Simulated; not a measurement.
All by the program, PBE, independent particles, with spin-orbit coupling, without spin polarisation; meshes and broadenings differ.

Problem. Order these by Drude plasma energy along the first axis, lowest first.
A. WC (P-6m2), 10.4 Å³ an atom
B. AlRu (Pm-3m), 13.4 Å³ an atom
C. Al2Au (Fm-3m), 18.0 Å³ an atom
D. Ru (P6_3/mmc), 13.6 Å³ an atom

Solution. A (2.92 eV), C (6.97 eV), B (7.61 eV), D (8.34 eV).

For reference: AlRu, a metal, with a Drude term, main peak of the conductivity above 1 eV at 8.98 eV; Al2Au, a metal, with a Drude term, main peak of the conductivity above 1 eV at 3.23 eV; Ru, a metal, with a Drude term, main peak of the conductivity above 1 eV at 2.18 eV; WC, a metal, with a Drude term, main peak of the conductivity above 1 eV at 8.24 eV.

Measured cost of this study's runs, whether or not they are used above (cutoff 420 eV), on shared hosts:

| run | level | formula | atoms | k-mesh | dense mesh | hardware | wall time |
| --- | --- | --- | --- | --- | --- | --- | --- |
| SCF and bands | PBE | AlRu | 2 | 8×8×8 | – | 4 threads of Intel Xeon 6975P-C (Granite Rapids) | 0.42 s |
| SCF and optical response | PBE, spin-orbit | AlRu | 2 | 10×10×10 | 12×12×12 | 4 threads of Intel Xeon 6975P-C (Granite Rapids) | 51 s |
| SCF and bands | PBE | Al2Au | 3 | 7×7×7 | – | 4 threads of Intel Xeon Platinum 8488C (Sapphire Rapids) | 0.6 s |
| SCF and optical response | PBE, spin-orbit | Al2Au | 3 | 9×9×9 | 10×10×10 | 4 threads of Intel Xeon Platinum 8488C (Sapphire Rapids) | 44 s |
| SCF and bands | PBE | Ru | 2 | 9×9×5 | – | 4 threads of Intel Xeon 6975P-C (Granite Rapids) | 6.9 s |
| SCF and optical response | PBE, spin-orbit | Ru | 2 | 12×12×7 | 15×15×8 | 4 threads of Intel Xeon 6975P-C (Granite Rapids) | 9.2 min |
| SCF and bands | PBE | WC | 2 | 9×9×8 | – | 4 threads of Intel Xeon 6975P-C (Granite Rapids) | 0.53 s |
| SCF and optical response | PBE, spin-orbit | WC | 2 | 12×12×10 | 15×15×12 | 4 threads of Intel Xeon 6975P-C (Granite Rapids) | 91 s |
